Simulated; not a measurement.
# LiF (Fm-3m): P_F, q = −2, part 2 of 2

Wanted: the geometry of P_F at charge −2 in LiF (Fm-3m), and the states that it brings. We take a cell of 54 host atoms with 1 F taken out and 1 P put in.

Plane-wave PAW DFT, PBEsol; relaxation and single points of a defect supercell at fixed charge in a uniform background.

So far: Starting point; Relaxation, PBEsol.

## (3) Levels and charges at this geometry

Level of this step: plane-wave PAW DFT, PBEsol; single point of a charged defect supercell on the structure relaxed with PBEsol; PAW set soft_1.

Defect states can disperse in a cell of this size, so the energy is taken again at a 2×2×2 shifted mesh, on the relaxed structure. This run also reports how far each state near the gap is spread.

The sampling is now a 2×2×2 shifted mesh.

qm2.point/input.yaml reads:

```yaml
crystal:
  checkpoint: "../qm2.relax.run"
  host: checkpoint
total_charge: -2
basis:
  ecutwfc: 420
  xc_grid: 2
hamiltonian:
  xc: pbesol
  pseudopotentials: { kind: paw, paw: { folder: soft_1 }, xc_functional: pbe }
kpoints:
  mp_grid: { grid: [2, 2, 2], shift: [0.5, 0.5, 0.5] }
scf:
  occupations: { method: fermi_dirac, width: 0.01 }
  max_iter: 100
output:
  forces: true
  eigenvalues: true
  charged_corrections:
    epsilon: 2.09
    static_epsilon: 9.46
    defect_position: [0.5, 0.5, 0.5]
  eigenstates: { localisation: true }
  populations: true
checkpoint:
  read: "../qm2.relax.run"
  write: "../qm2.point.run"
  compress: false
  write_wavefunctions: false
  write_every: 100000
```

Run with:

```console
$ dft run input.yaml --threads 4 --pin off --max-ram 7536MiB --backend cpu --events-out ev --progress --plain --runs-dir out
```

Numbers of over 12 decimals in the logs are rounded to 6 here.

Output:

```text
[...]
crystal.checkpoint: the structure is that of <dir>, a `relax` run, at its step 9: its result, under pbesol at a charge of -2 e; 54 atoms read, 0 with a starting moment; crystal.structure_sha256 for this input is
[...]
Crystal: 54 atoms, lattice volume = 434.138 Å³
Basis set: ecut = 420 eV, 8441 PW (Γ), exchange–correlation on 120×120×120 points (8 copies of the dense FFT grid, shifted against one another)
Bands: 189, of which v1, the nominal top of the filled ones, is band 135 counted from 1 (134 counted from 0)
Symmetry: 1 space group operations
[...]
k-points: 4 of 8 (time reversal used)
[...]
Stability of the state it starts from, as read at its close in the unpolarized treatment: not read negative (Ritz values of 1 − χ₀K, real part plus size of imaginary part, from 1.0 to 1.6, by its mixing steps under no symmetry)
[...]
iter 1 solved again at ethr=1.47e-6 eV; its pass at ethr=3.10e-3 eV (dr2=3.98e-3 eV) is discarded
[...]
SCF iter   6: F=-27095.418569 eV  HF=-27095.418569 eV  |F-HF|=2.51e-8  |Δ(HF+E_count)|=   1.06e-7  Δρ=4.60e-6  dr2=5.56e-8  ethr=3.70e-11  ⟨swp⟩=14.0  Hψ=4356  notcnv=0
SCF 1 converged in 6 iterations: F = -27095.418569 eV  dr2 = 5.56e-8
[...]
SCF converged after 6 iterations
Free energy (F): -27095.418569 eV
[...]
Internal energy: -27095.418569 eV  (E = F + TS)
E sigma→0 (E₀):  -27095.418569 eV
Fermi energy:    8.617012 eV
[...]
--- Forces (eV/Å), atoms counted from 1 ---
  atom   1  Li    -0.00098042    -0.00106693     0.00060312
  atom   2  F      0.00160116     0.00708102    -0.00281985
  [... 18 atoms left out ...]
  atom  21  Li     0.01377053     0.00196468     0.00982083
  [... 2 atoms left out ...]
  atom  24  F      0.00434287     0.00932209    -0.00910735
  [... 3 atoms left out ...]
  atom  28  P     -0.00396274     0.03931291    -0.04950791
  atom  29  Li    -0.00081249    -0.00568517    -0.00023767
  [... 3 atoms left out ...]
  atom  33  Li    -0.01314987    -0.00756777    -0.00159686
  [... 1 atom left out ...]
  atom  35  Li     0.00581119     0.00331484     0.00830930
  [... 9 atoms left out ...]
  atom  45  Li    -0.00473694    -0.00499652    -0.00402847
  [... 1 atom left out ...]
  atom  47  Li     0.00388896     0.00387522     0.00389718
  [... 1 atom left out ...]
  atom  49  Li    -0.01596744    -0.01615586    -0.00387395
  [... 1 atom left out ...]
  atom  51  Li    -0.00306377    -0.00620737    -0.00112099
  [... 3 atoms left out ...]
  max |Σ_I F_I| component: 2.79e-5 eV/Å
--- Charged-cell corrections in eV (Makov–Payne, q = -2.000 e, ε = 2.090 of the electrons, 9.460 with the ions) ---
[...]
E_corr1          = +5.256127  (monopole, q²α_M/2εL)
  F Makov-Payne    = n/a  (the rows are of the electrons' constant alone; dft place-levels tells what screens the charge)
[...]
--- Band table (eV) ---
[...]
[... further k-points left out ...]
--- Löwdin populations: 54 sites ---
  site symbol       q [e]
     0     Li      2.2250
     1      F      7.7279
  [... 18 atoms left out ...]
    20     Li      2.2458
  [... 2 atoms left out ...]
    23      F      7.7293
  [... 3 atoms left out ...]
    27      P      6.8238
    28     Li      2.2718
  [... 3 atoms left out ...]
    32     Li      2.2827
  [... 1 atom left out ...]
    34     Li      2.2802
  [... 9 atoms left out ...]
    44     Li      2.2746
  [... 1 atom left out ...]
    46     Li      2.2718
  [... 1 atom left out ...]
    48     Li      2.2502
  [... 1 atom left out ...]
    50     Li      2.2831
  [... 3 atoms left out ...]
  spilling = 0.006601 (of n_electrons = 270.000000)
```

Run time: 24 s. Hardware: 4 threads of Arm Neoverse V1, shared host; peak memory 1.7 GiB.

In the SCF lines HF is the Harris–Foulkes energy and dr2 the Hartree energy of the density residual, in eV; the loop may stop once dr2 is under the threshold and the program's other checks hold. Hψ counts applications of the Hamiltonian.

Under PBEsol at a 2×2×2 shifted mesh the largest force component on this structure is 0.05 eV/Å.

From eigenstates.tsv, first k-point; energies on the run's zero. The participation number counts the atoms that a state is spread over, of 54; bands count from 0.

| spin | band | energy (eV) | occupation | participation | largest share on | share |
| --- | --- | --- | --- | --- | --- | --- |
| both | 129 | 1.200 | 2.00 | 11.0 | F32 | 0.19 |
| both | 130 | 1.228 | 2.00 | 10.5 | F32 | 0.18 |
| both | 131 | 1.274 | 2.00 | 8.1 | F32 | 0.26 |
| both | 132 | 6.666 | 2.00 | 4.1 | P28 | 0.47 |
| both | 133 | 6.747 | 2.00 | 3.9 | P28 | 0.48 |
| both | 134 | 6.820 | 2.00 | 3.9 | P28 | 0.48 |
| both | 135 | 10.414 | 0.00 | 48.8 | F18 | 0.03 |
| both | 136 | 11.389 | 0.00 | 45.1 | F4 | 0.04 |
| both | 137 | 11.630 | 0.00 | 38.8 | Li51 | 0.06 |
| both | 138 | 11.805 | 0.00 | 47.1 | F16 | 0.04 |
| both | 139 | 11.871 | 0.00 | 47.3 | Li33 | 0.04 |

Under PBEsol at the first k-point of a 2×2×2 shifted mesh, the highest filled state is spread over 4 of 54 atoms, and the lowest empty one, 3.59 eV above it, is spread over 49 of 54 atoms.

Löwdin populations of the atoms near the centre, and their excess over far atoms of the same element, which can also hold differences between inequivalent host sites (the log counts sites from 0):

| atom | distance from the centre (Å) | electrons | excess |
| --- | --- | --- | --- |
| P28 | 0.35 | 6.824 | - |
| Li29 | 1.98 | 2.272 | 0.046 |
| Li47 | 1.99 | 2.272 | 0.046 |
| Li45 | 2.13 | 2.275 | 0.049 |
| Li35 | 2.15 | 2.280 | 0.055 |
| Li33 | 2.33 | 2.283 | 0.057 |
| Li51 | 2.34 | 2.283 | 0.057 |
| Li49 | 2.65 | 2.250 | 0.025 |

From the caveats of place-levels on the PBEsol run of this state at a 2×2×2 shifted mesh, each cut to its opening words:

- charge −2: it parts from the run that its charge is read beside by 2 carriers, of which the mean alone is read, by its potential at epsilon 2.09, taken for that of held [...]
- charge −2: its alignment with the host at atomic sites is doubtful: the cell is too small to show whether the defect's potential has decayed: take a larger one
- charge −2: the far atoms show a dipole or second moment of the defect's charge, for which the correction takes or leaves out 0.531 eV: further moments aren't read, and [...]

## (4) Results

| Quantity | Value |
| --- | --- |
| charge | −2 |
| total moment | none, the run has no spin polarisation |
| energy gained in the first finished relaxation of this state as set up | 3.50 eV, from the randomly displaced start |
| largest displacement from the ideal sites | 0.83 Å |
| neighbours of P28 | Li 2.15, Li 2.15, Li 2.20, Li 2.20, Li 2.24, Li 2.25 Å |
| correction by place-levels, image charge and alignment (PBEsol) | 0.55 eV |
| move of P28 off its site | 0.35 Å |
| highest filled state at the first k-point | spread over 4 of 54 atoms |
| lowest empty state at the first k-point | 3.59 eV above it, spread over 49 of 54 atoms |

**Reading.** At charge −2 the cell relaxes by 3.50 eV from its start (a figure that depends in part on that start) in its first finished relaxation; after the last one (PBEsol) atoms stand up to 0.83 Å from the ideal sites; at the first k-point the highest filled state is spread over 4 of 54 atoms and the lowest empty one lies 3.59 eV above it. place-levels (PBEsol) holds charge −2 at 0 μB, and puts (−1/−2) at 6.43 eV above the valence top, with a gap of 9.06 eV. The energy fell by 3.502 eV from the randomly displaced start; against the sites as typed, Li49 ends farthest off, by 0.83 Å, once the mean shift is taken out. Against a neutral run at the same places, place-levels reads the difference in charge as narrow (0.94 Å where it is widest against the cell, wide from 1.20 Å); the carrier so read can be that of either run. Keep in mind: the images are only 8.5 Å apart; PBEsol makes the gap too small and tends to spread out bound carriers.

[Logs are printed without paths, hosts, clocks, repeated set-up lines and the standing remarks that a program may print on its own settings, such as how far it seeks lower states.]

[Hosts, paths, dates, database ids (printed as entryN), source tags and the programs' standing remarks are cut or masked in the printed files.]

[A defect's name tells the site on which it was built; relaxed atoms can leave that site.]

[For some hosts the program warned that the k-mesh of the response run may be too coarse for force constants and the static dielectric constant; such warnings are not shown here.]
